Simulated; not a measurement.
**The ZnSe/CdSe superlattice along [001]: levels across the interface**

Wanted: how the levels line up in the ZnSe/CdSe superlattice along [001]. Spin–orbit coupling is left out of the bands throughout.

Main program and level: unnamed code; DFT, LDA, plane-wave PAW, default files, scalar-relativistic.

**1. The structure**

The cell holds 16 atoms: 4 Zn, 8 Se and 4 Cd. Cell: a = 4.258 Å, b = 4.258 Å, c = 23.096 Å, α = 90.0°, β = 90.0°, γ = 90.0°. It derives from ZnSe and CdSe. How the cell was made: superlattice; lower half ZnSe; upper half CdSe; 8 atomic planes a side; in-plane lattice 6.0223 Å as the cubic edge; in-plane lattice (Å): 6.0223. The structure's axis is c.

**2. Relaxation**

Atoms near a foreign or missing neighbour move off the ideal sites, so they are relaxed first.

input.yaml

```yaml
crystal:
  lattice:
    - [4.2584139752, 0.0, 0.0]
    - [0.0, 4.2584139752, 0.0]
    - [0.0, 0.0, 23.0960481575]
  atoms:
    - { symbol: Zn, position: [0.0, 0.0, 0.0] }
    - { symbol: Se, position: [0.5, 0.0, 0.057124735] }
    - { symbol: Zn, position: [0.5, 0.5, 0.11424947] }
    - { symbol: Se, position: [0.0, 0.5, 0.171374205] }
    - { symbol: Zn, position: [0.0, 0.0, 0.22849894] }
    - { symbol: Se, position: [0.5, 0.0, 0.285623675] }
    - { symbol: Zn, position: [0.5, 0.5, 0.34274841] }
    - { symbol: Se, position: [0.0, 0.5, 0.399873145] }
    - { symbol: Cd, position: [0.0, 0.0, 0.45699788] }
    - { symbol: Se, position: [0.5, 0.0, 0.524873145] }
    - { symbol: Cd, position: [0.5, 0.5, 0.59274841] }
    - { symbol: Se, position: [0.0, 0.5, 0.660623675] }
    - { symbol: Cd, position: [0.0, 0.0, 0.72849894] }
    - { symbol: Se, position: [0.5, 0.0, 0.796374205] }
    - { symbol: Cd, position: [0.5, 0.5, 0.86424947] }
    - { symbol: Se, position: [0.0, 0.5, 0.932124735] }
kpoints:
  mp_grid: { grid: [6, 6, 1] }
scf:
  occupations: { method: fermi_dirac, width: 0.02 }
  n_extra_bands: 16
hamiltonian:
  xc: lda
  pseudopotentials: { kind: paw }
output:
  forces: true
relax:
  f_tol: 0.03
  max_steps: 40
  cell: { fix: [a, b, angles] }
```

Launch:

```console
$ dft run input.yaml --threads 3 --pin off --max-ram 8192MiB --backend cpu --events-out ev --progress --plain --runs-dir out
```

Numbers of over 12 decimals in the logs are rounded to 6 here.

Output:

```text
scf.n_extra_bands = 16 over 128 filled bands (N_el = 256.0): the run solves 144 bands
Engine: dft, x86_64-unknown-linux-gnu
Pseudopotentials: kind: paw
Pseudopotential: Zn, paw, valence charge 12, recommended cutoff 420 eV (normal), Zn.paw
Pseudopotential: Se, paw, valence charge 16, recommended cutoff 420 eV (normal), Se.paw
Pseudopotential: Cd, paw, valence charge 20, recommended cutoff 420 eV (normal), Cd.paw
Functional definition: SPW92
  exchange = slater_x
  correlation = pw_c
Crystal: 16 atoms, lattice volume = 418.826 Å³
Basis set: ecut = 420 eV, 8141 PW (Γ)
Bands: 144, of which v1, the nominal top of the filled ones, is band 128 counted from 1 (127 counted from 0)
Symmetry: 4 space group operations
Space group: Pmm2 (ITA 25), of the structure as read, at distance tolerance 7.5e-5 Å
k-points: 16 of 36
Non-local potential: Zn, projectors of the file, l = 0: 2, l = 1: 2, l = 2: 3, l = 3: 1
Non-local potential: Se, projectors of the file, l = 0: 2, l = 1: 2, l = 2: 3, l = 3: 1
Non-local potential: Cd, projectors of the file, l = 0: 3, l = 1: 2, l = 2: 2, l = 3: 1
PAW form: soft (Blöchl's): semilocal exchange-correlation on the pseudo side does not see the compensation charge
PAW frozen core: Zn, regenerated for the run's functional, and the local potential with it (the file was generated under x = pbe(κ = 0.804, μ = 0.219515), c = pbe(β = 0.066725))
PAW frozen core: Se, regenerated for the run's functional, and the local potential with it (the file was generated under x = pbe(κ = 0.804, μ = 0.219515), c = pbe(β = 0.066725))
PAW frozen core: Cd, regenerated for the run's functional, and the local potential with it (the file was generated under x = pbe(κ = 0.804, μ = 0.219515), c = pbe(β = 0.066725))
PAW one-centre angular grid: Zn, 590 points (default); XC on 64 Gauss nodes
PAW one-centre angular grid: Se, 590 points (default); XC on 64 Gauss nodes
PAW one-centre angular grid: Cd, 590 points (default); XC on 64 Gauss nodes
Initial density: superposition of atomic densities (neutral atoms: chi_scale 0, normalization atom), corrected by the library's trained network
Initial wavefunctions: pseudopotential atomic-orbital guess
Functional: x = slater, c = lda
SCF iter   1: F=—  HF=-88531.391449 eV  |F-HF|=—  |Δ(HF+E_count)|=         —  Δρ=6.35e-3  dr2=1.31e-1  ethr=1.77e-3  ⟨swp⟩=6.0  Hψ=8093  notcnv=0
preconditioner: auto → Resta (q_TF=auto, 2.513 Å⁻¹)  ε∞=5.6  [insulator: Δε(μ)=0.349 eV  Ē_g=10.182 eV  σ=0.020 eV  W_gap=1.00  n_scr=122 (ndim 8)  ℏωp=21.8 eV  f_vac=0.170  D(μ)=0.00/eV (n_scr^D=0)  ε∞_Penn≈5.6]
SCF iter   2: F=—  HF=-88531.359242 eV  |F-HF|=—  |Δ(HF+E_count)|=   3.22e-2  Δρ=2.76e-3  dr2=2.75e-2  ethr=5.11e-5  ⟨swp⟩=2.0  Hψ=3882  notcnv=0  defer=134
SCF iter   3: F=—  HF=-88531.354104 eV  |F-HF|=—  |Δ(HF+E_count)|=   5.14e-3  Δρ=1.30e-3  dr2=5.09e-3  ethr=1.07e-5  ⟨swp⟩=2.0  Hψ=2996  notcnv=0  defer=134
SCF iter   4: F=—  HF=-88531.353400 eV  |F-HF|=—  |Δ(HF+E_count)|=   7.04e-4  Δρ=5.41e-4  dr2=9.71e-4  ethr=1.99e-6  ⟨swp⟩=2.0  Hψ=2933  notcnv=0  defer=134
SCF iter   5: F=—  HF=-88531.353078 eV  |F-HF|=—  |Δ(HF+E_count)|=   3.21e-4  Δρ=1.68e-4  dr2=1.36e-4  ethr=3.79e-7  ⟨swp⟩=2.0  Hψ=2858  notcnv=0  defer=134
SCF iter   6: F=—  HF=-88531.353226 eV  |F-HF|=—  |Δ(HF+E_count)|=   1.47e-4  Δρ=4.29e-5  dr2=1.16e-5  ethr=5.31e-8  ⟨swp⟩=2.0  Hψ=2551  notcnv=0  defer=134
SCF iter   7: F=—  HF=-88531.353146 eV  |F-HF|=—  |Δ(HF+E_count)|=   7.99e-5  Δρ=2.04e-5  dr2=1.90e-6  ethr=4.54e-9  ⟨swp⟩=2.0  Hψ=3962  notcnv=0  defer=134
SCF iter   8: F=—  HF=-88531.353147 eV  |F-HF|=—  |Δ(HF+E_count)|=   7.86e-7  Δρ=1.37e-5  dr2=4.83e-7  ethr=7.44e-10  ⟨swp⟩=2.0  Hψ=3194  notcnv=0  defer=134
SCF iter   9: F=-88531.353146 eV  HF=-88531.353146 eV  |F-HF|=1.25e-9  |Δ(HF+E_count)|=   2.14e-7  Δρ=4.33e-6  dr2=5.39e-8  ethr=3.91e-11  ⟨swp⟩=3.0  Hψ=8679  notcnv=0
SCF 1 converged in 9 iterations: F = -88531.353146 eV  dr2 = 5.39e-8
  greatest PAW one-centre occupation: 1.000 electrons in one spin orbital (limit 2), on the Cd atom at site 8 (counted from 0), in its partial waves of l = 0
relax step   1: F+E_penalty+E_count = -88531.35314637 eV  Δ(F+E_penalty+E_count) = +0.000e0 eV  max|allowed force component| = 1.114e0 eV/Å  Δτ_max = 0.0000 Å  P = -3.911 GPa  Ω = 418.826 Å³  fix = [a, b, alpha, beta, gamma]  reactions: a -4.647, b -3.966 GPa  (9 SCF iters, dr2 threshold 1.00e-7 eV, accepted)
Crystal: 16 atoms, lattice volume = 398.428 Å³
Basis set: ecut = 420 eV, 7753 PW (Γ)
Initial density: handed on by an earlier stage of this run
Initial wavefunctions: those handed on with the density
iter 1 solved again at ethr=1.71e-4 eV; its pass at ethr=3.10e-3 eV (dr2=4.39e-1 eV) is discarded
SCF iter   1: F=—  HF=-88531.979785 eV  |F-HF|=—  |Δ(HF+E_count)|=         —  Δρ=1.21e-2  dr2=4.46e-1  ethr=1.71e-4  ⟨swp⟩=2.1  Hψ=13275  notcnv=0
preconditioner: auto → Resta (q_TF=auto, 2.534 Å⁻¹)  ε∞=5.6  [insulator: Δε(μ)=0.492 eV  Ē_g=10.456 eV  σ=0.020 eV  W_gap=1.00  n_scr=120 (ndim 8)  ℏωp=22.3 eV  f_vac=0.139  D(μ)=0.00/eV (n_scr^D=0)  ε∞_Penn≈5.6]
SCF iter   2: F=—  HF=-88531.845849 eV  |F-HF|=—  |Δ(HF+E_count)|=   1.34e-1  Δρ=5.71e-3  dr2=8.12e-2  ethr=1.71e-4  ⟨swp⟩=3.7  Hψ=3792  notcnv=0  defer=2
SCF iter   3: F=—  HF=-88531.822524 eV  |F-HF|=—  |Δ(HF+E_count)|=   2.33e-2  Δρ=1.08e-3  dr2=4.12e-3  ethr=3.17e-5  ⟨swp⟩=3.0  Hψ=4723  notcnv=0  defer=133
SCF iter   4: F=—  HF=-88531.823046 eV  |F-HF|=—  |Δ(HF+E_count)|=   5.22e-4  Δρ=8.10e-4  dr2=1.84e-3  ethr=1.61e-6  ⟨swp⟩=3.0  Hψ=4311  notcnv=0  defer=133
SCF iter   5: F=—  HF=-88531.822423 eV  |F-HF|=—  |Δ(HF+E_count)|=   6.23e-4  Δρ=2.26e-4  dr2=2.34e-4  ethr=7.19e-7  ⟨swp⟩=3.0  Hψ=3660  notcnv=0  defer=133
SCF iter   6: F=—  HF=-88531.822266 eV  |F-HF|=—  |Δ(HF+E_count)|=   1.56e-4  Δρ=7.66e-5  dr2=3.64e-5  ethr=9.15e-8  ⟨swp⟩=2.0  Hψ=3916  notcnv=0  defer=133
SCF iter   7: F=—  HF=-88531.822272 eV  |F-HF|=—  |Δ(HF+E_count)|=   5.58e-6  Δρ=2.65e-5  dr2=4.30e-6  ethr=1.42e-8  ⟨swp⟩=2.0  Hψ=4043  notcnv=0  defer=133
SCF iter   8: F=-88531.822272 eV  HF=-88531.822272 eV  |F-HF|=2.51e-7  |Δ(HF+E_count)|=   1.83e-7  Δρ=1.14e-5  dr2=5.47e-7  ethr=6.25e-10  ⟨swp⟩=5.0  Hψ=10261  notcnv=0
SCF 2 converged in 8 iterations: F = -88531.822272 eV  dr2 = 5.47e-7
  greatest PAW one-centre occupation: 1.000 electrons in one spin orbital (limit 2), on the Cd atom at site 10 (counted from 0), in its partial waves of l = 0
[...]
SCF iter   2: F=—  HF=-88531.839916 eV  |F-HF|=—  |Δ(HF+E_count)|=   1.85e-2  Δρ=2.27e-3  dr2=1.15e-2  ethr=2.04e-5  ⟨swp⟩=3.2  Hψ=3552  notcnv=0
SCF iter   3: F=—  HF=-88531.836740 eV  |F-HF|=—  |Δ(HF+E_count)|=   3.18e-3  Δρ=4.23e-4  dr2=5.08e-4  ethr=4.49e-6  ⟨swp⟩=2.9  Hψ=4548  notcnv=0
SCF iter   4: F=—  HF=-88531.836704 eV  |F-HF|=—  |Δ(HF+E_count)|=   3.61e-5  Δρ=3.04e-4  dr2=2.35e-4  ethr=1.98e-7  ⟨swp⟩=3.0  Hψ=4176  notcnv=0
SCF iter   5: F=—  HF=-88531.836597 eV  |F-HF|=—  |Δ(HF+E_count)|=   1.07e-4  Δρ=6.70e-5  dr2=1.77e-5  ethr=9.17e-8  ⟨swp⟩=2.9  Hψ=3841  notcnv=0
SCF iter   6: F=—  HF=-88531.836595 eV  |F-HF|=—  |Δ(HF+E_count)|=   2.98e-6  Δρ=2.57e-5  dr2=3.38e-6  ethr=6.91e-9  ⟨swp⟩=2.1  Hψ=4077  notcnv=0
SCF iter   7: F=-88531.836594 eV  HF=-88531.836594 eV  |F-HF|=4.79e-7  |Δ(HF+E_count)|=   1.74e-7  Δρ=9.95e-6  dr2=5.30e-7  ethr=4.97e-10  ⟨swp⟩=5.0  Hψ=9962  notcnv=0
SCF 3 converged in 7 iterations: F = -88531.836594 eV  dr2 = 5.30e-7
  greatest PAW one-centre occupation: 1.000 electrons in one spin orbital (limit 2), on the Cd atom at site 14 (counted from 0), in its partial waves of l = 0
relax step   3: F+E_penalty+E_count = -88531.83659385 eV  Δ(F+E_penalty+E_count) = -1.432e-2 eV  max|allowed force component| = 3.249e-2 eV/Å  Δτ_max = 0.0602 Å  P = -1.668 GPa  Ω = 397.221 Å³  energy of the carried Pulay correction = +4.107e-3 eV  fix = [a, b, alpha, beta, gamma]  reactions: a -2.523, b -2.479 GPa  (7 SCF iters, dr2 threshold 1.27e-6 eV, accepted)
[...]
relax step   4: F+E_penalty+E_count = -88531.83681862 eV  Δ(F+E_penalty+E_count) = -2.248e-4 eV  max|allowed force component| = 3.963e-3 eV/Å  Δτ_max = 0.0065 Å  P = -1.670 GPa  Ω = 397.254 Å³  energy of the carried Pulay correction = +4.100e-3 eV  fix = [a, b, alpha, beta, gamma]  reactions: a -2.514, b -2.494 GPa  (6 SCF iters, dr2 threshold 6.60e-8 eV, accepted)
Initial wavefunctions: pseudopotential atomic-orbital guess (no wavefunctions were taken with the density)
iter 1 solved again at ethr=6.05e-8 eV; its pass at ethr=3.10e-3 eV (dr2=1.55e-4 eV) is discarded
SCF iter   1: F=—  HF=-88531.832986 eV  |F-HF|=—  |Δ(HF+E_count)|=         —  Δρ=7.55e-5  dr2=3.66e-6  ethr=6.05e-8  ⟨swp⟩=3.0  Hψ=15101  notcnv=0
preconditioner: auto → Resta (q_TF=auto, 2.536 Å⁻¹)  ε∞=5.6  [insulator: Δε(μ)=0.518 eV  Ē_g=10.424 eV  σ=0.020 eV  W_gap=1.00  n_scr=120 (ndim 8)  ℏωp=22.4 eV  f_vac=0.142  D(μ)=0.00/eV (n_scr^D=0)  ε∞_Penn≈5.6]
SCF iter   2: F=—  HF=-88531.832873 eV  |F-HF|=—  |Δ(HF+E_count)|=   1.12e-4  Δρ=5.29e-5  dr2=3.82e-6  ethr=1.43e-9  ⟨swp⟩=2.0  Hψ=4352  notcnv=0
SCF iter   3: F=—  HF=-88531.832873 eV  |F-HF|=—  |Δ(HF+E_count)|=   4.29e-8  Δρ=1.50e-5  dr2=1.96e-7  ethr=1.43e-9  ⟨swp⟩=2.0  Hψ=2887  notcnv=0
SCF iter   4: F=—  HF=-88531.832873 eV  |F-HF|=—  |Δ(HF+E_count)|=   2.83e-7  Δρ=4.49e-6  dr2=5.15e-8  ethr=7.66e-11  ⟨swp⟩=2.2  Hψ=3459  notcnv=0
SCF iter   5: F=—  HF=-88531.832873 eV  |F-HF|=—  |Δ(HF+E_count)|=   1.87e-8  Δρ=1.27e-6  dr2=2.59e-9  ethr=2.01e-11  ⟨swp⟩=2.0  Hψ=4002  notcnv=0
SCF iter   6: F=—  HF=-88531.832873 eV  |F-HF|=—  |Δ(HF+E_count)|=   5.73e-9  Δρ=4.51e-7  dr2=5.25e-10  ethr=1.01e-12  ⟨swp⟩=2.0  Hψ=4286  notcnv=0
SCF iter   7: F=-88531.832873 eV  HF=-88531.832873 eV  |F-HF|=1.46e-11  |Δ(HF+E_count)|=  1.46e-10  Δρ=1.48e-7  dr2=5.67e-11  ethr=1.00e-12  ⟨swp⟩=4.6  Hψ=8580  notcnv=0
SCF 5 converged in 7 iterations: F = -88531.832873 eV  dr2 = 5.67e-11
relax step   5: F+E_penalty+E_count = -88531.83287296 eV  Δ(F+E_penalty+E_count) = +3.946e-3 eV  max|allowed force component| = 4.352e-3 eV/Å  Δτ_max = 0.0000 Å  P = -1.670 GPa  Ω = 397.254 Å³  fix = [a, b, alpha, beta, gamma]  reactions: a -2.512, b -2.492 GPa  stress off target by 6.20e-3 GPa on what of the cell is left free  SCF on the basis re-selected at this cell (its energy is not comparable with the rows above)  (7 SCF iters)
basis re-selected at this cell: Δ(F+E_penalty+E_count) = +3.946e-3 eV, ΔP = -0.000 GPa vs the last step (what re-selecting the basis moved, of the pressure what is left beyond the Pulay correction that the steps carried, after the strain that the cell walked since its last selection, with what the two solves' SCF thresholds leave and, on support functions, any second-order correction that the steps lacked; it is no measure of the basis error at this ecutwfc). The dense FFT grid was sized anew with the basis: this SCF ran on 30×30×150 points, the steps before it on 30×30×160, so part of this shift can come from that change (see relax.cell in the input reference). [rest of the remark cut]
SCF converged after 7 iterations
Free energy (F): -88531.832873 eV
Harris-Foulkes:  -88531.832873 eV  (|F-HF|=1.46e-11)
Internal energy: -88531.832873 eV  (E = F + TS)
E sigma→0 (E₀):  -88531.832873 eV
Entropy (-TS):   -0.000000 eV (-0.000 meV/atom)
Fermi energy:    7.567295 eV
--- Per-component energies (eV) ---
  E_band       = -5114.748370
  E_kinetic    = 3503.327779
  E_local      = -43003.080064  (includes V_loc(G=0)·N_el)
  E_nonlocal   = -2081.729364
  E_hartree    = 20203.403643
  E_xc         = -2072.666389
  E_vxc        = -1887.516025  (∫ρ·V_xc dr)
  E_paw        = -37432.243320  (= ΣΔE_a)
  E_vpaw       = -2052.552241  (= ΣTr[D̂ρ^β])
  E_aug_tail   = -0.005925  (compensation charges beyond the density's cutoff)
  E_ewald      = -27675.872972
  E_core_change = 27.033739  (= ΣΔE_core)
  E_smearing   = -0.000000  (= −TS)
  E_closure    = 0.000000  (closes the sum)
  Σ components = -88531.832873   (vs F -88531.832873, Δ=0.00e0)
--- Forces (eV/Å), atoms counted from 1 ---
  atom   1  Zn     0.00000000     0.00000000     0.00366043
  atom   2  Se     0.00000000     0.00000000    -0.00205386
  atom   3  Zn     0.00000000     0.00000000     0.00226329
  atom   4  Se     0.00000000     0.00000000    -0.00233629
  atom   5  Zn     0.00000000     0.00000000     0.00133385
  atom   6  Se     0.00000000     0.00000000    -0.00216365
  atom   7  Zn     0.00000000     0.00000000     0.00242026
  atom   8  Se     0.00000000     0.00000000    -0.00215090
  atom   9  Cd     0.00000000     0.00000000     0.00345099
  atom  10  Se     0.00000000     0.00000000    -0.00231027
  atom  11  Cd     0.00000000     0.00000000     0.00342123
  atom  12  Se     0.00000000     0.00000000    -0.00382869
  atom  13  Cd     0.00000000     0.00000000     0.00238205
  atom  14  Se     0.00000000     0.00000000    -0.00314106
  atom  15  Cd     0.00000000     0.00000000     0.00343326
  atom  16  Se     0.00000000     0.00000000    -0.00435007
  max |Σ_I F_I| component: 3.06e-5 eV/Å
--- Stress (GPa, compression-positive) ---
       -2.511564       0.000000       0.000000
        0.000000      -2.492108       0.000000
        0.000000       0.000000      -0.006195
  P = ⅓ Tr σ = -1.6700 GPa (-16.700 kbar)
--- Relaxed structure (4 steps of the walk, 4 accepted, 1 SCFs on fresh bases) ---
  F+E_penalty+E_count = -88531.83287296 eV   max|allowed force component| = 4.352e-3 eV/Å   (the final SCF, on the basis selected at the relaxed cell)
  cell:  # Å, volume = 397.2538 Å³
    - [4.2584139752, 0.0, 0.0]
    - [0.0, 4.2584139752, 0.0]
    - [0.0, 0.0, 21.906464]
  atoms:
    - { symbol: Zn, position: [0.0, 0.0, -0.00424879] }
    - { symbol: Se, position: [0.5, 0.0, 0.052546] }
    - { symbol: Zn, position: [0.5, 0.5, 0.109236] }
    - { symbol: Se, position: [0.0, 0.5, 0.166015] }
    - { symbol: Zn, position: [0.0, 0.0, 0.222748] }
    - { symbol: Se, position: [0.5, 0.0, 0.279473] }
    - { symbol: Zn, position: [0.5, 0.5, 0.336212] }
    - { symbol: Se, position: [0.0, 0.5, 0.392521] }
    - { symbol: Cd, position: [0.0, 0.0, 0.461073] }
    - { symbol: Se, position: [0.5, 0.0, 0.529396] }
    - { symbol: Cd, position: [0.5, 0.5, 0.597681] }
    - { symbol: Se, position: [0.0, 0.5, 0.666019] }
    - { symbol: Cd, position: [0.0, 0.0, 0.734296] }
    - { symbol: Se, position: [0.5, 0.0, 0.802625] }
    - { symbol: Cd, position: [0.5, 0.5, 0.870891] }
    - { symbol: Se, position: [0.0, 0.5, 0.939501] }
```

Wall time 2 min (3 threads of Intel Xeon at 2.80GHz (Skylake/Cascade Lake), shared host); peak memory 1.6 GiB; 5.5 min of CPU time.

Step by step:

```
step  energy less that of the first step (eV)  largest force component (eV/Å)  pressure (GPa)  volume (Å³)
   1                                   0.0000                          1.1136           -3.91       418.83
   2                                  -0.4691                          0.1426           -1.79       398.43
   3                                  -0.4834                          0.0325           -1.67       397.22
   4                                  -0.4837                          0.0040           -1.67       397.25
  5*                                  -0.4797                          0.0044           -1.67       397.25
```

Relaxation steps marked * repeat the geometry before them on a plane-wave basis chosen anew for their cell, so energy and pressure can jump there.

Forces are held to the 4 operations that the run works with; a distortion that breaks them can't arise in this run.

```
     cell as run  before   after  change
           a (Å)   4.258   4.258  +0.0 %
           b (Å)   4.258   4.258  +0.0 %
           c (Å)  23.096  21.906  -5.2 %
volume (Å³/atom)   26.18   24.83  -5.2 %
```

The atoms that moved most (Å, as changes of fractional coordinates times the final cell):

```
atom     dx     dy      dz  length
Se16  0.000  0.000   0.162   0.162
 Se8  0.000  0.000  -0.161   0.161
Cd15  0.000  0.000   0.145   0.145
 Zn7  0.000  0.000  -0.143   0.143
Se14  0.000  0.000   0.137   0.137
 Se6  0.000  0.000  -0.135   0.135
Cd13  0.000  0.000   0.127   0.127
 Zn5  0.000  0.000  -0.126   0.126
```

This step gave:

| Quantity | Value |
| --- | --- |
| free energy | -88531.8329 eV |
| Fermi energy | 7.567 eV |
| gap by band count | 0.5182 eV |
| symmetry operations | 4 |
| pressure | -1.670 GPa |

The relaxation ends with a largest force component of 0.0044 eV/Å.

(Part 1 of 4 ends here.)

[Logs are printed without paths, hosts, clocks, repeated set-up lines and the standing remarks that a program may print on its own settings, such as how far it seeks lower states.]

[Hosts, paths, dates, database ids (printed as entryN), source tags and the programs' standing remarks are cut or masked in the printed files.]

[Maps of the electrostatic potential energy from the program leave out the sawtooth potential of an applied field or a dipole correction, so their vacuum need not be flat; work functions include it.]
